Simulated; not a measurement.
## ZnSe (Stilleite) under biaxial strain, [001] free

How do the gap, the valleys and the masses of ZnSe (Stilleite) change in a film strained to its substrate, grown along [001]?

Main program and level: unnamed code; DFT r2SCAN, spin-orbit coupling, plane waves, PAW; PAW set soft_1.

Most raw output is cut from this account.

## Step 1: Set-up

The structure is cubic, space group F-43m (No. 216). Conventional cell: a = 5.668 Å, b = 5.668 Å, c = 5.668 Å, α = 90.00°, β = 90.00°, γ = 90.00°. Zn has 4 Se at 2.45 Å nearest. Nearest to Se lie 4 Zn at 2.45 Å. Farther neighbours and most contacts between anions are not listed.

## Step 2: Tight relaxation

The runs that follow take small differences, which need a base closer to rest than an ordinary relaxation gives.

input.yaml

```yaml
crystal:
  lattice:
    - [0.0, 2.8338, 2.8338]
    - [2.8338, 0.0, 2.8338]
    - [2.8338, 2.8338, 0.0]
  atoms:
    - { symbol: Zn, position: [0.0, 0.0, 0.0] }
    - { symbol: Se, position: [0.75, 0.75, 0.75] }
kpoints:
  mp_grid: { grid: [6, 6, 6] }
hamiltonian:
  xc: r2scan
  pseudopotentials: { kind: paw_fr, paw: { folder: soft_1 } }
scf:
  occupations: { method: fixed }
output:
  forces: true
  stress: true
  eigenvalues: true
magnetization:
  noncollinear: true
  spin_orbit: true
relax:
  adjacent_minimum: "off"
  f_tol: 0.001
  max_steps: 60
  cell: { stress_tol: 0.01 }
```

Run with:

```sh
dft run input.yaml --threads 4 --pin off --max-ram 9216MiB --backend cpu --events-out ev --progress --plain --runs-dir out
```

It took 40 s on 4 threads of AMD EPYC (Zen 3), shared host; peak memory 0.72 GiB.

Little changed from the start: no atom moved by 0.005 Å and no cell edge by 0.1 %.

Numbers from this step:

```yaml
free_energy: -8799.9947 eV
pressure: -0.006908 GPa
energy_per_atom: -4399.9974 eV
volume_per_atom: 22.75 Å³/atom
vbm_k: 0, 0, 0
cbm_k: 0, 0, 0
gap_on_the_ground_state_mesh: 1.739 eV
direct_gap_on_the_ground_state_mesh: 1.739 eV
```

## Step 3: Cell, strain +0 %

A single point: the atoms stay put, and the electrons are solved self-consistently.

The unstrained member of the series.

input.yaml, the sections that differ from step 2:

```yaml
crystal:
  lattice:
    - [0.0, 2.8334372954, 2.8334372954]
    - [2.8334372954, 0.0, 2.8334372954]
    - [2.8334372954, 2.8334372954, 0.0]
  atoms:
    - { symbol: Zn, position: [0.0, 0.0, 0.0] }
    - { symbol: Se, position: [0.75, 0.75, 0.75] }
scf:
  occupations: { method: gaussian, width: 0.02 }
# kpoints, hamiltonian, output, magnetization: as in step 2
# relax: removed
```

Wall time 20 s (4 threads); peak memory 0.7 GiB.

The pressure is -0.01 GPa.

The run ends at a pressure of -0.01 GPa.

## Step 4: Band edges, strain +0 %

The curvature is taken from levels at small steps around each extremum, in 13 directions and at two step lengths.

input.yaml, the sections that differ from step 3:

```yaml
scf:
  occupations: { method: gaussian, width: 0.01 }
  n_extra_bands: 16
output:
  eigenvalues: true
  eigenstates:
    kpoints:
      - [0.0, 0.0, 0.0]
      - [0.0, 0.003607644, 0.003607644]
      - [0.003607644, 0.0, 0.003607644]
      - [0.003607644, 0.003607644, 0.0]
      - [0.00255099, 0.00255099, 0.00510198]
      - [-0.00255099, 0.00255099, 0.0]
      - [0.00255099, 0.00510198, 0.00255099]
      - [-0.00255099, 0.0, 0.00255099]
      [... 98 more points cut here ...]
checkpoint:
  read: start.run
  write: ck
  compress: false
  write_wavefunctions: false
  write_every: 100000
# crystal, kpoints, hamiltonian, magnetization: as in step 3
```

It took 60 s on 4 threads; peak memory 0.73 GiB.

Principal masses from central differences at 0.008 and 0.03 1/Å; none where several bands meet, where no mass tensor could be fitted or where the gap at the point is too small for a parabola. Band extrema:

| band | point | k1 | k2 | k3 | valleys in the zone | degeneracy | E - E_VBM (eV) | direct gap there (eV) | m1 (m_e) | m2 (m_e) | m3 (m_e) | DOS mass of one valley (m_e) | conductivity mass (m_e) | non-parabolicity (1/eV) |
| --- | --- | --- | --- | --- | --- | --- | --- | --- | --- | --- | --- | --- | --- | --- |
| conduction | Γ | 0 | 0 | 0 | 1 | 2 | 1.739 | 1.739 | 0.123 | 0.123 | 0.123 | 0.123 | 0.123 | - |
| valence | Γ | 0 | 0 | 0 | 1 | 4 | 0 | 1.739 | - | - | - | - | - | - |

The gap is 1.739 eV.

## Step 5: Cell, strain -0.5 %

The strain in the plane is imposed. The free axis is adjusted in a few runs until its stress vanishes, with the ions relaxed where symmetry leaves them free; the last run is shown.

The cell differs from the one that the last finished run ended in (c 4.007 → 3.987 Å, γ 60.0 → 59.6°; other edges change by under 0.2 %).

input.yaml, the sections that differ from step 4:

```yaml
crystal:
  lattice:
    - [0.0, 2.8192701089, 2.8497410186]
    - [2.8192701089, 0.0, 2.8497410186]
    - [2.8192701089, 2.8192701089, 0.0]
  atoms:
    - { symbol: Zn, position: [0.0, 0.0, 0.0] }
    - { symbol: Se, position: [0.75, 0.75, 0.75] }
scf:
  occupations: { method: gaussian, width: 0.02 }
output:
  forces: true
  stress: true
  eigenvalues: true
# kpoints, hamiltonian, magnetization: as in step 4
# checkpoint: removed
```

The job ended after 26 s (4 threads; peak memory 0.74 GiB).

With a free strain of +0.57 %, built into this cell, the stress on the free axis is gone.

## Step 6: Band edges, strain -0.5 %

input.yaml, the sections that differ from step 5:

```yaml
scf:
  occupations: { method: gaussian, width: 0.01 }
  n_extra_bands: 16
output:
  eigenvalues: true
  eigenstates:
    kpoints:
      - [0.0, 0.0, 0.0]
      - [0.0, 0.003589606, 0.003589606]
      - [0.003589606, 0.0, 0.003589606]
      - [0.003628403, 0.003628403, 0.0]
      - [0.002538235, 0.002538235, 0.00507647]
      - [-0.002538235, 0.002538235, 0.0]
      - [0.002565668, 0.005103903, 0.002538235]
      - [-0.002565668, -2.7433e-05, 0.002538235]
      [... 98 more points cut here ...]
checkpoint:
  read: start.run
  write: ck
  compress: false
  write_wavefunctions: false
  write_every: 100000
# crystal, kpoints, hamiltonian, magnetization: as in step 5
```

Elapsed: 47 s, on 4 threads; peak memory 0.76 GiB; 2.9 min of CPU time.

Principal masses from central differences at 0.008 and 0.03 1/Å; none where several bands meet, where no mass tensor could be fitted or where the gap at the point is too small for a parabola; none for the valence maximum, since another band lies close below it and the curvature changes within a few kT or between the two step lengths. Band extrema:

| band | point | k1 | k2 | k3 | valleys in the zone | degeneracy | E - E_VBM (eV) | direct gap there (eV) | m1 (m_e) | m2 (m_e) | m3 (m_e) | DOS mass of one valley (m_e) | conductivity mass (m_e) | non-parabolicity (1/eV) |
| --- | --- | --- | --- | --- | --- | --- | --- | --- | --- | --- | --- | --- | --- | --- |
| conduction | Γ | 0 | 0 | 0 | 1 | 2 | 1.743 | 1.743 | 0.123 | 0.123 | 0.123 | 0.123 | 0.123 | - |
| valence | Γ | 0 | 0 | 0 | 1 | 2 | 0 | 1.743 | - | - | - | - | - | - |

The gap is 1.743 eV, +4 meV against the first member of the series.

## Step 7: Cell, strain +0.5 %

The cell differs from the one that the last finished run ended in (c 3.987 → 4.027 Å, α 60.2 → 59.8°, β 60.2 → 59.8°, γ 59.6 → 60.4°; other edges change by under 0.2 %).

input.yaml, the sections that differ from step 6:

```yaml
crystal:
  lattice:
    - [0.0, 2.8476044819, 2.8171335722]
    - [2.8476044819, 0.0, 2.8171335722]
    - [2.8476044819, 2.8476044819, 0.0]
  atoms:
    - { symbol: Zn, position: [0.0, 0.0, 0.0] }
    - { symbol: Se, position: [0.75, 0.75, 0.75] }
scf:
  occupations: { method: gaussian, width: 0.02 }
output:
  forces: true
  stress: true
  eigenvalues: true
# kpoints, hamiltonian, magnetization: as in step 6
# checkpoint: removed
```

Elapsed: 17 s, on 4 threads; peak memory 0.75 GiB.

With a free strain of -0.57 %, built into this cell, the stress on the free axis is gone.

## Step 8: Band edges, strain +0.5 %

input.yaml, the sections that differ from step 7:

```yaml
scf:
  occupations: { method: gaussian, width: 0.01 }
  n_extra_bands: 16
output:
  eigenvalues: true
  eigenstates:
    kpoints:
      - [0.0, 0.0, 0.0]
      - [0.0, 0.003625683, 0.003625683]
      - [0.003625683, 0.0, 0.003625683]
      - [0.003586886, 0.003586886, 0.0]
      - [0.002563745, 0.002563745, 0.00512749]
      - [-0.002563745, 0.002563745, 0.0]
      - [0.002536311, 0.005100056, 0.002563745]
      - [-0.002536311, 2.7433e-05, 0.002563745]
      [... 98 more points cut here ...]
checkpoint:
  read: start.run
  write: ck
  compress: false
  write_wavefunctions: false
  write_every: 100000
# crystal, kpoints, hamiltonian, magnetization: as in step 7
```

Elapsed: 48 s, on 4 threads; peak memory 0.76 GiB.

Principal masses from central differences at 0.008 and 0.03 1/Å; none where several bands meet, where no mass tensor could be fitted or where the gap at the point is too small for a parabola; none for the valence maximum, since another band lies close below it and the curvature changes within a few kT or between the two step lengths. Band extrema:

| band | point | k1 | k2 | k3 | valleys in the zone | degeneracy | E - E_VBM (eV) | direct gap there (eV) | m1 (m_e) | m2 (m_e) | m3 (m_e) | DOS mass of one valley (m_e) | conductivity mass (m_e) | non-parabolicity (1/eV) |
| --- | --- | --- | --- | --- | --- | --- | --- | --- | --- | --- | --- | --- | --- | --- |
| conduction | Γ | 0 | 0 | 0 | 1 | 2 | 1.706 | 1.706 | 0.122 | 0.122 | 0.122 | 0.122 | 0.122 | - |
| valence | Γ | 0 | 0 | 0 | 1 | 2 | 0 | 1.706 | - | - | - | - | - | - |

The gap is 1.706 eV, -33 meV against the first member of the series.

## Step 9: Cell, strain -1 %

The cell differs from the one that the last finished run ended in (c 4.027 → 3.967 Å, α 59.8 → 60.4°, β 59.8 → 60.4°, γ 60.4 → 59.3°; other edges change by under 0.2 %).

input.yaml, the sections that differ from step 8:

```yaml
crystal:
  lattice:
    - [0.0, 2.8051029225, 2.8660447417]
    - [2.8051029225, 0.0, 2.8660447417]
    - [2.8051029225, 2.8051029225, 0.0]
  atoms:
    - { symbol: Zn, position: [0.0, 0.0, 0.0] }
    - { symbol: Se, position: [0.75, 0.75, 0.75] }
scf:
  occupations: { method: gaussian, width: 0.02 }
output:
  forces: true
  stress: true
  eigenvalues: true
# kpoints, hamiltonian, magnetization: as in step 8
# checkpoint: removed
```

Elapsed: 28 s, on 4 threads; peak memory 0.74 GiB; 68 s of CPU time.

With a free strain of +1.15 %, built into this cell, the stress on the free axis is gone.

## Step 10: Band edges, strain -1 %

input.yaml, the sections that differ from step 9:

```yaml
scf:
  occupations: { method: gaussian, width: 0.01 }
  n_extra_bands: 16
output:
  eigenvalues: true
  eigenstates:
    kpoints:
      - [0.0, 0.0, 0.0]
      - [0.0, 0.003571568, 0.003571568]
      - [0.003571568, 0.0, 0.003571568]
      - [0.003649162, 0.003649162, 0.0]
      - [0.00252548, 0.00252548, 0.00505096]
      - [-0.00252548, 0.00252548, 0.0]
      - [0.002580347, 0.005105827, 0.00252548]
      - [-0.002580347, -5.4867e-05, 0.00252548]
      [... 98 more points cut here ...]
checkpoint:
  read: start.run
  write: ck
  compress: false
  write_wavefunctions: false
  write_every: 100000
# crystal, kpoints, hamiltonian, magnetization: as in step 9
```

Wall time 51 s (4 threads); peak memory 0.75 GiB.

Principal masses from central differences at 0.008 and 0.03 1/Å; none where several bands meet, where no mass tensor could be fitted or where the gap at the point is too small for a parabola; none for the valence maximum, since another band lies close below it and the curvature changes within a few kT or between the two step lengths. Band extrema:

| band | point | k1 | k2 | k3 | valleys in the zone | degeneracy | E - E_VBM (eV) | direct gap there (eV) | m1 (m_e) | m2 (m_e) | m3 (m_e) | DOS mass of one valley (m_e) | conductivity mass (m_e) | non-parabolicity (1/eV) |
| --- | --- | --- | --- | --- | --- | --- | --- | --- | --- | --- | --- | --- | --- | --- |
| conduction | Γ | 0 | 0 | 0 | 1 | 2 | 1.746 | 1.746 | 0.124 | 0.124 | 0.124 | 0.124 | 0.124 | - |
| valence | Γ | 0 | 0 | 0 | 1 | 2 | 0 | 1.746 | - | - | - | - | - | - |

The gap is 1.746 eV, +7 meV against the first member of the series.

## Step 11: Cell, strain +1 %

The cell differs from the one that the last finished run ended in (c 3.967 → 4.047 Å, α 60.4 → 59.6°, β 60.4 → 59.6°, γ 59.3 → 60.7°; other edges change by under 0.2 %).

input.yaml, the sections that differ from step 10:

```yaml
crystal:
  lattice:
    - [0.0, 2.8617716684, 2.7998085302]
    - [2.8617716684, 0.0, 2.7998085302]
    - [2.8617716684, 2.8617716684, 0.0]
  atoms:
    - { symbol: Zn, position: [0.0, 0.0, 0.0] }
    - { symbol: Se, position: [0.75, 0.75, 0.75] }
scf:
  occupations: { method: gaussian, width: 0.02 }
output:
  forces: true
  stress: true
  eigenvalues: true
# kpoints, hamiltonian, magnetization: as in step 10
# checkpoint: removed
```

The job ended after 15 s (4 threads; peak memory 0.75 GiB; 52 s of CPU time).

With a free strain of -1.19 %, built into this cell, the stress on the free axis is gone.

## Step 12: Band edges, strain +1 %

input.yaml, the sections that differ from step 11:

```yaml
scf:
  occupations: { method: gaussian, width: 0.01 }
  n_extra_bands: 16
output:
  eigenvalues: true
  eigenstates:
    kpoints:
      - [0.0, 0.0, 0.0]
      - [0.0, 0.003643721, 0.003643721]
      - [0.003643721, 0.0, 0.003643721]
      - [0.003564827, 0.003564827, 0.0]
      - [0.0025765, 0.0025765, 0.005152999]
      - [-0.0025765, 0.0025765, 0.0]
      - [0.002520713, 0.005097213, 0.0025765]
      - [-0.002520713, 5.5786e-05, 0.0025765]
      [... 98 more points cut here ...]
checkpoint:
  read: start.run
  write: ck
  compress: false
  write_wavefunctions: false
  write_every: 100000
# crystal, kpoints, hamiltonian, magnetization: as in step 11
```

It took 45 s on 4 threads; peak memory 0.76 GiB; 2.7 min of CPU time.

Principal masses from central differences at 0.008 and 0.03 1/Å; none where several bands meet, where no mass tensor could be fitted or where the gap at the point is too small for a parabola; none for the valence maximum, since another band lies close below it and the curvature changes within a few kT or between the two step lengths. Band extrema:

| band | point | k1 | k2 | k3 | valleys in the zone | degeneracy | E - E_VBM (eV) | direct gap there (eV) | m1 (m_e) | m2 (m_e) | m3 (m_e) | DOS mass of one valley (m_e) | conductivity mass (m_e) | non-parabolicity (1/eV) |
| --- | --- | --- | --- | --- | --- | --- | --- | --- | --- | --- | --- | --- | --- | --- |
| conduction | Γ | 0 | 0 | 0 | 1 | 2 | 1.673 | 1.673 | 0.121 | 0.121 | 0.121 | 0.121 | 0.121 | - |
| valence | Γ | 0 | 0 | 0 | 1 | 2 | 0 | 1.673 | - | - | - | - | - | - |

The gap is 1.673 eV, -65 meV against the first member of the series.

## Step 13: Cell, strain -1.5 %

The cell differs from the one that the last finished run ended in (a 4.004 → 4.012 Å, b 4.004 → 4.012 Å, c 4.047 → 3.947 Å, α 59.6 → 60.5°, β 59.6 → 60.5°, γ 60.7 → 58.9°).

input.yaml, the sections that differ from step 12:

```yaml
crystal:
  lattice:
    - [0.0, 2.790935736, 2.882345859]
    - [2.790935736, 0.0, 2.882345859]
    - [2.790935736, 2.790935736, 0.0]
  atoms:
    - { symbol: Zn, position: [0.0, 0.0, 0.0] }
    - { symbol: Se, position: [0.75, 0.75, 0.75] }
scf:
  occupations: { method: gaussian, width: 0.02 }
output:
  forces: true
  stress: true
  eigenvalues: true
# kpoints, hamiltonian, magnetization: as in step 12
# checkpoint: removed
```

The job ended after 31 s (4 threads; peak memory 0.74 GiB).

With a free strain of +1.73 %, built into this cell, the stress on the free axis is gone.

## Step 14: Band edges, strain -1.5 %

input.yaml, the sections that differ from step 13:

```yaml
scf:
  occupations: { method: gaussian, width: 0.01 }
  n_extra_bands: 16
output:
  eigenvalues: true
  eigenstates:
    kpoints:
      - [0.0, 0.0, 0.0]
      - [0.0, 0.00355353, 0.00355353]
      - [0.00355353, 0.0, 0.00355353]
      - [0.003669917, 0.003669917, 0.0]
      - [0.002512725, 0.002512725, 0.00502545]
      - [-0.002512725, 0.002512725, 0.0]
      - [0.002595023, 0.005107748, 0.002512725]
      - [-0.002595023, -8.2298e-05, 0.002512725]
      [... 98 more points cut here ...]
checkpoint:
  read: start.run
  write: ck
  compress: false
  write_wavefunctions: false
  write_every: 100000
# crystal, kpoints, hamiltonian, magnetization: as in step 13
```

The job ended after 48 s (4 threads; peak memory 0.75 GiB; 3 min of CPU time).

Principal masses from central differences at 0.008 and 0.03 1/Å; none where several bands meet, where no mass tensor could be fitted or where the gap at the point is too small for a parabola. Band extrema:

| band | point | k1 | k2 | k3 | valleys in the zone | degeneracy | E - E_VBM (eV) | direct gap there (eV) | m1 (m_e) | m2 (m_e) | m3 (m_e) | DOS mass of one valley (m_e) | conductivity mass (m_e) | non-parabolicity (1/eV) |
| --- | --- | --- | --- | --- | --- | --- | --- | --- | --- | --- | --- | --- | --- | --- |
| conduction | Γ | 0 | 0 | 0 | 1 | 2 | 1.747 | 1.747 | 0.124 | 0.124 | 0.125 | 0.124 | 0.124 | - |
| valence | Γ | 0 | 0 | 0 | 1 | 2 | 0 | 1.747 | 0.204 | 0.204 | 0.566 | 0.286 | 0.259 | - |

The gap is 1.747 eV, +8 meV against the first member of the series.

## Step 15: Cell, strain +1.5 %

The cell differs from the one that the last finished run ended in (a 4.012 → 4.002 Å, b 4.012 → 4.002 Å, c 3.947 → 4.067 Å, α 60.5 → 59.5°, β 60.5 → 59.5°, γ 58.9 → 61.1°).

input.yaml, the sections that differ from step 14:

```yaml
crystal:
  lattice:
    - [0.0, 2.8759388548, 2.7829213933]
    - [2.8759388548, 0.0, 2.7829213933]
    - [2.8759388548, 2.8759388548, 0.0]
  atoms:
    - { symbol: Zn, position: [0.0, 0.0, 0.0] }
    - { symbol: Se, position: [0.75, 0.75, 0.75] }
scf:
  occupations: { method: gaussian, width: 0.02 }
output:
  forces: true
  stress: true
  eigenvalues: true
# kpoints, hamiltonian, magnetization: as in step 14
# checkpoint: removed
```

It took 22 s on 4 threads; peak memory 0.75 GiB.

With a free strain of -1.78 %, built into this cell, the stress on the free axis is gone.

## Step 16: Band edges, strain +1.5 %

input.yaml, the sections that differ from step 15:

```yaml
scf:
  occupations: { method: gaussian, width: 0.01 }
  n_extra_bands: 16
output:
  eigenvalues: true
  eigenstates:
    kpoints:
      - [0.0, 0.0, 0.0]
      - [0.0, 0.003661759, 0.003661759]
      - [0.003661759, 0.0, 0.003661759]
      - [0.003543326, 0.003543326, 0.0]
      - [0.002589255, 0.002589255, 0.005178509]
      - [-0.002589255, 0.002589255, 0.0]
      - [0.00250551, 0.005094764, 0.002589255]
      - [-0.00250551, 8.3745e-05, 0.002589255]
      [... 98 more points cut here ...]
checkpoint:
  read: start.run
  write: ck
  compress: false
  write_wavefunctions: false
  write_every: 100000
# crystal, kpoints, hamiltonian, magnetization: as in step 15
```

It took 51 s on 4 threads; peak memory 0.76 GiB; 2.8 min of CPU time.

Principal masses from central differences at 0.008 and 0.03 1/Å; none where several bands meet, where no mass tensor could be fitted or where the gap at the point is too small for a parabola. Band extrema:

| band | point | k1 | k2 | k3 | valleys in the zone | degeneracy | E - E_VBM (eV) | direct gap there (eV) | m1 (m_e) | m2 (m_e) | m3 (m_e) | DOS mass of one valley (m_e) | conductivity mass (m_e) | non-parabolicity (1/eV) |
| --- | --- | --- | --- | --- | --- | --- | --- | --- | --- | --- | --- | --- | --- | --- |
| conduction | Γ | 0 | 0 | 0 | 1 | 2 | 1.639 | 1.639 | 0.12 | 0.121 | 0.121 | 0.121 | 0.121 | 0.62 |
| valence | Γ | 0 | 0 | 0 | 1 | 2 | 0 | 1.639 | 0.148 | 0.4 | 0.4 | 0.287 | 0.255 | - |

The gap is 1.639 eV, -99 meV against the first member of the series.

[end of part 1 of 2]

[Launcher and loader lines and one remark on files are left out of these logs.]

[Logs are printed without paths, hosts, clocks, repeated set-up lines and the standing remarks that a program may print on its own settings, such as how far it seeks lower states.]

[Hosts, paths, dates, database ids (printed as entryN), source tags and the programs' standing remarks are cut or masked in the printed files.]
